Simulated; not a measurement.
## Ca2NiN2: parallel and opposed starts: cost of one run

LDA with U = 6 eV on Ni d; plane-wave spin-polarised DFT, collinear, default PAW files, self-consistent single point. The cell holds 10 atoms.

The same order again, its shells started from the orbital state of the lowest run.

Contents of input.yaml:

```yaml
crystal:
  lattice:
    - [-1.78603, 1.78603, 6.097265]
    - [1.78603, -1.78603, 6.097265]
    - [3.57206, 3.57206, -12.19453]
  atoms:
    - { symbol: Ca, position: [0.34681, 0.34681, 0.0] }
    - { symbol: Ca, position: [0.34681, 0.34681, 0.5] }
    - { symbol: Ca, position: [0.65319, 0.65319, 0.0] }
    - { symbol: Ca, position: [0.65319, 0.65319, 0.5] }
    - { symbol: Ni, position: [0.0, 0.0, 0.0], spin: 2.0 }
    - { symbol: Ni, position: [0.0, 0.0, 0.5], spin: -2.0 }
    - { symbol: "N", position: [0.14331, 0.14331, 0.0] }
    - { symbol: "N", position: [0.14331, 0.14331, 0.5] }
    - { symbol: "N", position: [0.85669, 0.85669, 0.0] }
    - { symbol: "N", position: [0.85669, 0.85669, 0.5] }
magnetization:
  spin_polarized: true
kpoints:
  mp_grid: { grid: [10, 10, 5] }
hamiltonian:
  xc: lda
  hubbard:
    occupation_matrices:
      a2_more:
        matrix:
          - [0.8918, -0.0001, 0.0, -0.0001, 0.0]
          - [-0.0001, 0.9901, 0.0, 0.0, 0.0]
          - [0.0, 0.0, 0.9922, 0.0, 0.0001]
          - [-0.0001, 0.0, 0.0, 0.9927, 0.0]
          - [0.0, 0.0, 0.0001, 0.0, 0.9888]
      a2_less:
        matrix:
          - [0.8592, -0.0023, 0.0, 0.0012, 0.0]
          - [-0.0023, 0.5091, 0.0, 0.0, 0.0]
          - [0.0, 0.0, 0.4572, 0.0, 0.0012]
          - [0.0012, 0.0, 0.0, 0.988, 0.0]
          - [0.0, 0.0, 0.0012, 0.0, 0.9824]
    sites:
      - { site: 4, l: d, u_eff: 6.0, starting_ns: [{ spin: up, occupation_matrix: a2_more }, { spin: down, occupation_matrix: a2_less }] }
      - { site: 5, l: d, u_eff: 6.0, starting_ns: [{ spin: up, occupation_matrix: a2_less }, { spin: down, occupation_matrix: a2_more }] }
    projectors: ortho-atomic
scf:
  occupations: { method: fermi_dirac, width: 0.05 }
  lower_state_search: "off"
checkpoint:
  write: ground.run
  compress: false
  write_wavefunctions: false
  write_every: 100000
```

The run is started by

```sh
dft run input.yaml --threads 4 --pin off --max-ram 8192MiB --backend cpu --events-out ev --progress --plain --runs-dir out
```

The cutoff in use is 420 eV. For reference, a run of the same kind (5 atoms, 282 k-points, 30 bands, 1,501 plane waves and two spins; 20 SCF cycles) took 34 s and 1.2 GiB on the same hardware.

What time and memory should one allow on 4 threads of Arm Neoverse V1, shared host?

A cutoff of 420 eV is a sphere of radius 10.5 Å⁻¹, so a cell of 156 Å³ holds about V·G³/6π² = 3,041 plane waves. Symmetry cuts the 10×10×5 mesh from 500 to 252 points. The run has 252 k-points, 60 bands, 3,045 plane waves and two spins. Taking the work of a cycle as k-points × spins × bands × plane waves, that is 3.6 times the reference, or 2.1 min at the reference's 20 cycles. The run needed 18 SCF cycles, which makes it about 1.9 min. One copy of the wavefunctions takes 1.4 GiB at 16 bytes a coefficient, against 0.38 GiB in the reference; grids, projectors and work arrays come on top. Measured: about 70 s, with a peak of 3.1 GiB. The run was quicker than this simple count says.

[Logs and program files are shortened in this print: banners, set-up blocks, solver, clock and traceback lines can be left out without a mark of their own.]

[Logs are printed without paths, hosts, clocks, repeated set-up lines and the standing remarks that a program may print on its own settings, such as how far it seeks lower states.]

[Hosts, paths, dates, database ids (printed as entryN), source tags and the programs' standing remarks are cut or masked in the printed files.]

[Where a cell is said to come from a database of computed structures, the database is the Materials Project.]
